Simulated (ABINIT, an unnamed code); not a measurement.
## Cu2O (Cuprite): one start, several treatments of the self-energy

Aim: compare treatments of exchange, screening and correlation for the gap of Cu2O (Cuprite).

Program: ABINIT 10.8.3. Level of theory: LDA and many-body steps on it, plane waves. Results are calculated unless marked as measured.

The database entry behind the starting cell differs from later determinations by our own check (0.1 to 0.3 % short, probably kX units), so it need not match the best structure at ambient conditions.

In doubt: a PseudoDojo file used here is known to give poor structures and forces, which bears on pressures, cells, forces and phonons.

### Step 1. Starting point

The structure is cubic, space group Pn-3m (No. 224). The conventional cell has a = 4.260 Å, b = 4.260 Å, c = 4.260 Å, α = 90.00°, β = 90.00°, γ = 90.00°. Cu has 2 O at 1.84 Å nearest. Nearest to O lie 4 Cu at 1.84 Å. Farther neighbours and most contacts between anions are not listed.

As a file:

```cif
data_structure
_symmetry_space_group_name_H-M 'P 1'
_symmetry_Int_Tables_number 1
_cell_length_a 4.2600
_cell_length_b 4.2600
_cell_length_c 4.2600
_cell_angle_alpha 90.000
_cell_angle_beta 90.000
_cell_angle_gamma 90.000
_cell_volume 77.31
loop_
_atom_site_label
_atom_site_type_symbol
_atom_site_fract_x
_atom_site_fract_y
_atom_site_fract_z
_atom_site_occupancy
Cu1 Cu 0.25000 0.25000 0.25000 1
Cu2 Cu 0.25000 0.75000 0.75000 1
Cu3 Cu 0.75000 0.75000 0.25000 1
Cu4 Cu 0.75000 0.25000 0.75000 1
O5 O 0.00000 0.00000 0.00000 1
O6 O 0.50000 0.50000 0.50000 1
```

The cell and positions come from the Crystallography Open Database and are kept as given unless a step says otherwise.

### Step 2. Empty states on the mesh, 4×4×4 mesh, 437 bands

This step: ABINIT 10.8.3; DFT, LDA, plane waves, norm-conserving pseudopotentials.

The sums over transitions need many empty states on a uniform mesh; this step solves for them.

run.abi

```
acell 3*1.0 Angstrom
rprim 
  4.260000000000 0.000000000000 0.000000000000
  0.000000000000 4.260000000000 0.000000000000
  0.000000000000 0.000000000000 4.260000000000
ntypat 2
znucl 29 8
natom 6
typat 1 1 1 1 2 2
xred 
  0.250000000000 0.250000000000 0.250000000000
  0.250000000000 0.750000000000 0.750000000000
  0.750000000000 0.750000000000 0.250000000000
  0.750000000000 0.250000000000 0.750000000000
  0.000000000000 0.000000000000 0.000000000000
  0.500000000000 0.500000000000 0.500000000000
pp_dirpath "pseudos"
pseudos "Cu.upf, O.upf"
ecut 38
ngkpt 4 4 4
nshiftk 1
shiftk 0 0 0
kptopt 1
chksymbreak 0
iscf -2
irdden 1
istwfk *1
nband 437
nbdbuf 38
tolwfr 1e-09
nstep 60
prtvol 0
indata_prefix "in"
outdata_prefix "out"
tmpdata_prefix "tmp"
```

Launch:

```console
$ OMP_NUM_THREADS=1 mpirun -n 16 abinit run.abi > log
```

Numbers of over 12 decimals in the logs are rounded to 6 here.

Output:

```text
.Version 10.8.3 of ABINIT. v10.8.2 released Aug 2026.

 Symmetries : space group Pn -3 m (#224); Bravais cP (primitive cubic)
[... echo of the input left out ...]
== DATASET  1 ==================================================================
-   mpi_nproc: 16, omp_nthreads: 1 (-1 if OMP is not activated)
-    --> not optimal distribution: autoparal keyword recommended in input file <--

--- !DatasetInfo
iteration_state: {dtset: 1, }
dimensions: {natom: 6, nkpt: 10, mband: 437, nsppol: 1, nspinor: 1, nspden: 1, mpw: 5904, }
cutoff_energies: {ecut:  38.0, pawecutdg:  -1.0, }
[...]
5.91735    5.92447    5.92447    5.92448    5.92698    5.92702    5.94193    5.94194
   5.94195    5.94196    5.94197    5.94218    5.96728    5.96737    5.96912    5.97821
   5.97873    5.99000    5.99178    6.00097    6.00956
 prteigrs : prtvol=0 or 1, do not print more k-points.

== END DATASET(S) ==============================================================
================================================================================

 -outvars: echo values of variables after computation  --------
            nband         437
             nkpt          10
          spgroup         224
 [... the other variables as echoed above ...]

 Calculation completed.
```

Run time: 5.5 min. Hardware: 16 MPI ranks of Arm Neoverse N1, shared host; peak memory 1.5 GiB.

This step gave:

```
gap                                                           : 0.5080 eV
k of the valence top                                          : 0, 0, 0
k of the conduction bottom                                    : 0, 0, 0
least direct gap                                              : 0.5080 eV
k points computed                                             : 10
lowest point of the top converged band, above the valence top : 149.0471 eV
```

On this mesh the gap is 0.508 eV.

The density comes from a self-consistent run that is not shown.

### Step 3. Screening, 4×4×4 mesh, 188 bands, screening to 141.5 eV

The RPA dielectric matrix is built and inverted for each q.

This step: RPA screening on LDA, plane waves, norm-conserving pseudopotentials.

run.abi, as its differences from that of step 2:

```diff
@@ -24,10 +24,11 @@
 chksymbreak 0
-iscf -2
-irdden 1
 istwfk *1
-nband 437
-nbdbuf 38
-tolwfr 1e-09
-nstep 60
-prtvol 0
+occopt 1
+irdwfk 1
+optdriver 3
+nband 188
+ecuteps 5.2
+inclvkb 2
+awtr 1
+symchi 1
 indata_prefix "in"
```

Output:

```text
.Version 10.8.3 of ABINIT. v10.8.2 released Aug 2026.

 Symmetries : space group Pn -3 m (#224); Bravais cP (primitive cubic)
[... echo of the input left out ...]
== DATASET  1 ==================================================================
-   mpi_nproc: 16, omp_nthreads: 1 (-1 if OMP is not activated)

--- !DatasetInfo
iteration_state: {dtset: 1, }
dimensions: {natom: 6, nkpt: 10, mband: 188, nsppol: 1, nspinor: 1, nspden: 1, mpw: 5904, }
cutoff_energies: {ecut:  38.0, pawecutdg:  -1.0, }
electrons: {nelect:   8.80000000E+01, charge:   0.00000000E+00, occopt:   1.00000000E+00, tsmear:   1.00000000E-02, }

 SCREENING: Calculation of the susceptibility and dielectric matrices

 Based on a program developped by R.W. Godby, V. Olevano, G. Onida, and L. Reining.
 Incorporated in ABINIT by V. Olevano, G.-M. Rignanese, and M. Torrent.
.Using double precision arithmetic ; gwpc =  8

[... cell and pseudopotentials left out ...]
--------------------------------------------------------------------------------

 ==== K-mesh for the wavefunctions ====
 Number of points in the irreducible wedge :    10
[... list of points left out ...]
 Together with 48 symmetry operations and time-reversal symmetry
 yields    64 points in the full Brillouin Zone.

 ==== Q-mesh for the screening function ====
 Number of points in the irreducible wedge :    10
[... list of points left out ...]
 Together with 48 symmetry operations and time-reversal symmetry
 yields    64 points in the full Brillouin Zone.

 setmesh: FFT mesh size selected  =    32x   32x   32
          total number of points  =        32768

 vcoul_init : cutoff-mode = AUXILIARY_FUNCTION
 q-points for optical limit:   1
     1)      0.000010    0.000020    0.000030

- screening: taking advantage of time-reversal symmetry
- Maximum band index for partially occupied states nbvw = 44
- Remaining bands to be divided among processors   nbcw = 144
- Number of bands treated by each node ~9

 Number of electrons calculated from density =   88.0000; Expected =   88.0000
 average of density, n =  0.168678
 r_s =    1.1228
 omega_plasma =   39.6172 [eV]

 calculating chi0 at frequencies [eV] :
  1    0.000000E+00    0.000000E+00
  2    0.000000E+00    3.961724E+01

--------------------------------------------------------------------------------
  q-point number  1        q = ( 0.000000, 0.000000, 0.000000) [r.l.u.]
--------------------------------------------------------------------------------
[... chi0 elements left out ...]
 For q-point:  0.000010 0.000020 0.000030
  dielectric constant =  11.4050
  dielectric constant without local fields =  12.0854

  Average fulfillment of the sum rule on Im[epsilon] for q-point    1 :     39.80  [%]
[... wings left out ...]
  q-point number  2        q = ( 0.250000, 0.000000, 0.000000) [r.l.u.]
--------------------------------------------------------------------------------
[... chi0 elements left out ...]
  Average fulfillment of the sum rule on Im[epsilon] for q-point    2 :     47.44  [%]

 [... 8 further q-points ...]
```

Run time: 5.1 min. Hardware: 16 MPI ranks; peak memory 7.1 GiB; 82 min of CPU time.

This step gave:

```yaml
eps_infinity_with_local_fields_on_this_mesh_along_the_program_s_q_direction: 11.40
the_same_without_local_fields: 12.09
plasma_frequency: 39.62 eV
plane_waves_in_the_screening_matrix: 305
```

Local fields lower ε∞ by 6 %.

### Step 4. G0W0, Godby-Needs plasmon pole

The self-energy is evaluated for the states that the input lists, and the levels follow from it, in one-shot runs by the linearised quasiparticle equation.

This step: G0W0 on LDA, plane waves, norm-conserving pseudopotentials.

run.abi, as its differences from that of step 3:

```diff
@@ -27,8 +27,15 @@
 irdwfk 1
-optdriver 3
+optdriver 4
 nband 188
+gwcalctyp 0
+ecutsigx 38
+symsigma 1
+nkptgw 1
+kptgw 
+  0.0000000000 0.0000000000 0.0000000000
+bdgw 
+  42 47
 ecuteps 5.2
-inclvkb 2
-awtr 1
-symchi 1
+irdscr 1
+ppmodel 1
 indata_prefix "in"
```

Output:

```text
.Version 10.8.3 of ABINIT. v10.8.2 released Aug 2026.

 Symmetries : space group Pn -3 m (#224); Bravais cP (primitive cubic)
[... echo of the input left out ...]
== DATASET  1 ==================================================================
-   mpi_nproc: 16, omp_nthreads: 1 (-1 if OMP is not activated)

--- !DatasetInfo
iteration_state: {dtset: 1, }
dimensions: {natom: 6, nkpt: 10, mband: 188, nsppol: 1, nspinor: 1, nspden: 1, mpw: 5904, }
cutoff_energies: {ecut:  38.0, pawecutdg:  -1.0, }
electrons: {nelect:   8.80000000E+01, charge:   0.00000000E+00, occopt:   1.00000000E+00, tsmear:   1.00000000E-02, }

 SIGMA: Calculation of the GW corrections

 Based on a program developped by R.W. Godby, V. Olevano, G. Onida, and L. Reining.
 Incorporated in ABINIT by V. Olevano, G.-M. Rignanese, and M. Torrent.
.Using double precision arithmetic ; gwpc =  8

[... cell and pseudopotentials left out ...]
--------------------------------------------------------------------------------

 ==== K-mesh for the wavefunctions ====
 Number of points in the irreducible wedge :    10
[... list of points left out ...]
 Together with 48 symmetry operations and time-reversal symmetry
 yields    64 points in the full Brillouin Zone.

 ==== Q-mesh for screening function ====
 Number of points in the irreducible wedge :    10
[... list of points left out ...]
 Together with 48 symmetry operations and time-reversal symmetry
 yields    64 points in the full Brillouin Zone.

 vcoul_init : cutoff-mode = AUXILIARY_FUNCTION
 q-points for optical limit:   1
     1)      0.000010    0.000020    0.000030
 setmesh: FFT mesh size selected  =    48x   48x   48
          total number of points  =       110592

 Number of electrons calculated from density =   88.0000; Expected =   88.0000
 average of density, n =  0.168678
 r_s =    1.1228
 omega_plasma =   39.6172 [eV]

 === KS Band Gaps ===
  >>>> For spin  1
   Minimum direct gap =   0.5079 [eV], located at k-point      :   0.0000  0.0000  0.0000
   Fundamental gap    =   0.5079 [eV], Top of valence bands at :   0.0000  0.0000  0.0000
                                       Bottom of conduction at :   0.0000  0.0000  0.0000
 SIGMA fundamental parameters:
 PLASMON POLE MODEL  1
 number of plane-waves for SigmaX                 5743
 number of plane-waves for SigmaC and W            305
 number of plane-waves for wavefunctions          5743
 number of bands                                   188
 number of independent spin polarizations            1
 number of spinorial components                      1
 number of k-points in IBZ                          10
 number of q-points in IBZ                          10
 number of symmetry operations                      48
 number of k-points in BZ                           64
 number of q-points in BZ                           64
 number of frequencies for dSigma/dE                 9
 frequency step for dSigma/dE [eV]                0.25
 number of omega for Sigma on real axis              0
 max omega for Sigma on real axis  [eV]           0.00
 zcut for avoiding poles [eV]                     0.10

 EPSILON^-1 parameters (SCR file):
 dimension of the eps^-1 matrix on file            305
 dimension of the eps^-1 matrix used               305
 number of plane-waves for wavefunctions          5743
 number of bands                                   188
 number of q-points in IBZ                          10
 number of frequencies                               2
 number of real frequencies                          1
 number of imag frequencies                          1

 matrix elements of self-energy operator (all in [eV])

 Perturbative Calculation

--- !SelfEnergy_ee
iteration_state: {dtset: 1, }
kpoint     : [   0.000,    0.000,    0.000, ]
spin       : 1
KS_gap     :    0.508
QP_gap     :    1.378
Delta_QP_KS:    0.870
data: !SigmaeeData |
     Band     E0 <VxcDFT>   SigX SigC(E0)      Z dSigC/dE  Sig(E)    E-E0       E
       42   5.725 -29.288 -35.274   6.079   0.753  -0.329 -29.218   0.070   5.795
       43   5.725 -29.288 -35.274   6.079   0.753  -0.329 -29.218   0.070   5.795
       44   5.725 -29.288 -35.274   6.079   0.753  -0.329 -29.218   0.070   5.795
       45   6.232 -27.936 -25.506  -1.194   0.760  -0.315 -26.996   0.940   7.173
       46   6.919 -10.402  -6.506  -3.550   0.823  -0.215 -10.117   0.285   7.204
       47   6.919 -10.402  -6.506  -3.550   0.823  -0.215 -10.117   0.285   7.204

== END DATASET(S) ==============================================================
================================================================================

 -outvars: echo values of variables after computation  --------
           etotal      0.0000000000E+00
            nband         188
             nkpt          10
          spgroup         224
 [... the other variables as echoed above ...]

 Calculation completed.
```

Wall time 12 s (16 MPI ranks); peak memory 3.6 GiB.

This step gave:

```
G0W0 gap on the points computed              : 1.378 eV
starting gap on the mesh                     : 0.5080 eV
k of the valence top                         : 0, 0, 0
k of the conduction bottom                   : 0, 0, 0
Z at the valence top                         : 0.753
Z at the conduction bottom                   : 0.76
least direct G0W0 gap on the computed points : 1.378 eV
```

The gap on the mesh goes from 0.51 eV to 1.38 eV, a correction of +0.87 eV.

### Step 5. G0W0, Engel-Farid plasmon pole

run.abi, as its differences from that of step 4:

```diff
@@ -39,3 +39,3 @@
 irdscr 1
-ppmodel 1
+ppmodel 4
 indata_prefix "in"
```

Output:

```text
.Version 10.8.3 of ABINIT. v10.8.2 released Aug 2026.

 Symmetries : space group Pn -3 m (#224); Bravais cP (primitive cubic)
[... echo of the input left out ...]
== DATASET  1 ==================================================================
-   mpi_nproc: 16, omp_nthreads: 1 (-1 if OMP is not activated)

--- !DatasetInfo
iteration_state: {dtset: 1, }
dimensions: {natom: 6, nkpt: 10, mband: 188, nsppol: 1, nspinor: 1, nspden: 1, mpw: 5904, }
cutoff_energies: {ecut:  38.0, pawecutdg:  -1.0, }
electrons: {nelect:   8.80000000E+01, charge:   0.00000000E+00, occopt:   1.00000000E+00, tsmear:   1.00000000E-02, }

 SIGMA: Calculation of the GW corrections

 Based on a program developped by R.W. Godby, V. Olevano, G. Onida, and L. Reining.
 Incorporated in ABINIT by V. Olevano, G.-M. Rignanese, and M. Torrent.
.Using double precision arithmetic ; gwpc =  8

[... cell and pseudopotentials left out ...]
--------------------------------------------------------------------------------

 ==== K-mesh for the wavefunctions ====
 Number of points in the irreducible wedge :    10
[... list of points left out ...]
 Together with 48 symmetry operations and time-reversal symmetry
 yields    64 points in the full Brillouin Zone.

 ==== Q-mesh for screening function ====
 Number of points in the irreducible wedge :    10
[... list of points left out ...]
 Together with 48 symmetry operations and time-reversal symmetry
 yields    64 points in the full Brillouin Zone.

 vcoul_init : cutoff-mode = AUXILIARY_FUNCTION
 q-points for optical limit:   1
     1)      0.000010    0.000020    0.000030
 setmesh: FFT mesh size selected  =    48x   48x   48
          total number of points  =       110592

 Number of electrons calculated from density =   88.0000; Expected =   88.0000
[...]
number of k-points in BZ                           64
 number of q-points in BZ                           64
 number of frequencies for dSigma/dE                 9
 frequency step for dSigma/dE [eV]                0.25
 number of omega for Sigma on real axis              0
 max omega for Sigma on real axis  [eV]           0.00
 zcut for avoiding poles [eV]                     0.10

 EPSILON^-1 parameters (SCR file):
 dimension of the eps^-1 matrix on file            305
 dimension of the eps^-1 matrix used               305
 number of plane-waves for wavefunctions          5743
 number of bands                                   188
 number of q-points in IBZ                          10
 number of frequencies                               2
 number of real frequencies                          1
 number of imag frequencies                          1

 matrix elements of self-energy operator (all in [eV])

 Perturbative Calculation

--- !SelfEnergy_ee
iteration_state: {dtset: 1, }
kpoint     : [   0.000,    0.000,    0.000, ]
spin       : 1
KS_gap     :    0.508
QP_gap     :    1.411
Delta_QP_KS:    0.903
data: !SigmaeeData |
     Band     E0 <VxcDFT>   SigX SigC(E0)      Z dSigC/dE  Sig(E)    E-E0       E
       42   5.725 -29.288 -35.274   6.083   0.771  -0.297 -29.214   0.075   5.799
       43   5.725 -29.288 -35.274   6.083   0.771  -0.297 -29.214   0.075   5.799
       44   5.725 -29.288 -35.274   6.083   0.771  -0.297 -29.214   0.075   5.799
       45   6.232 -27.936 -25.506  -1.178   0.780  -0.282 -26.958   0.978   7.210
       46   6.919 -10.402  -6.506  -3.757   0.839  -0.192 -10.285   0.117   7.035
       47   6.919 -10.402  -6.506  -3.757   0.839  -0.192 -10.285   0.117   7.035

== END DATASET(S) ==============================================================
================================================================================

 -outvars: echo values of variables after computation  --------
           etotal      0.0000000000E+00
            nband         188
             nkpt          10
          spgroup         224
 [... the other variables as echoed above ...]

 Calculation completed.
```

It took 18 s on 16 MPI ranks; peak memory 3.2 GiB; 4.7 min of CPU time.

This step gave:

* G0W0 gap on the points computed: 1.236 eV
* starting gap on the mesh: 0.5080 eV
* k of the valence top: 0, 0, 0
* k of the conduction bottom: 0, 0, 0
* Z at the valence top: 0.771
* Z at the conduction bottom: 0.839
* least direct G0W0 gap on the computed points: 1.236 eV

Against G0W0 in ABINIT (4×4×4 mesh, 188 bands, screening to 141.5 eV, Godby-Needs plasmon pole), the gap moves by −0.142 eV.

### Step 6. G0W0, von der Linden-Horsch plasmon pole

run.abi, as its differences from that of step 5:

```diff
@@ -39,3 +39,3 @@
 irdscr 1
-ppmodel 4
+ppmodel 3
 indata_prefix "in"
```

Output:

```text
.Version 10.8.3 of ABINIT. v10.8.2 released Aug 2026.

 Symmetries : space group Pn -3 m (#224); Bravais cP (primitive cubic)
[... echo of the input left out ...]
== DATASET  1 ==================================================================
-   mpi_nproc: 16, omp_nthreads: 1 (-1 if OMP is not activated)

--- !DatasetInfo
iteration_state: {dtset: 1, }
dimensions: {natom: 6, nkpt: 10, mband: 188, nsppol: 1, nspinor: 1, nspden: 1, mpw: 5904, }
cutoff_energies: {ecut:  38.0, pawecutdg:  -1.0, }
[...]
45   6.232 -27.936 -25.506  -1.262   0.868  -0.152 -26.922   1.015   7.247
       46   6.919 -10.402  -6.506  -4.267   0.906  -0.104 -10.738  -0.336   6.582
       47   6.919 -10.402  -6.506  -4.267   0.906  -0.104 -10.738  -0.336   6.582

== END DATASET(S) ==============================================================
================================================================================

 -outvars: echo values of variables after computation  --------
           etotal      0.0000000000E+00
            nband         188
             nkpt          10
          spgroup         224
 [... the other variables as echoed above ...]

 Calculation completed.
```

Wall time 21 s (16 MPI ranks); peak memory 3.2 GiB; 5.4 min of CPU time.

This step gave:

* G0W0 gap on the points computed: 0.827 eV
* starting gap on the mesh: 0.5080 eV
* k of the valence top: 0, 0, 0
* k of the conduction bottom: 0, 0, 0
* least direct G0W0 gap on the computed points: 0.827 eV

Against G0W0 in ABINIT (4×4×4 mesh, 188 bands, screening to 141.5 eV, Godby-Needs plasmon pole), the gap moves by −0.551 eV.

(Continued in part 2 of 2.)

[Paths, hosts, dates, memory and timing lines, banners, echoed tables and standing remarks are left out of the program output.]

[Logs are printed without paths, hosts, clocks, repeated set-up lines and the standing remarks that a program may print on its own settings, such as how far it seeks lower states.]

[Runs of the session that timed out or met a known fault of the program may be left out.]

[Hosts, paths, dates, database ids (printed as entryN), source tags and the programs' standing remarks are cut or masked in the printed files.]

[G0W0 gaps are taken among the corrected bands and points alone; a level outside them can change the order at an edge.]

[Where the unnamed code stands beside ABINIT at settings called matched, ABINIT's density can come from a denser mesh and the files from another edition; pairs whose starting gaps differed by over 0.03 eV were left out, so agreement reads better than it is.]
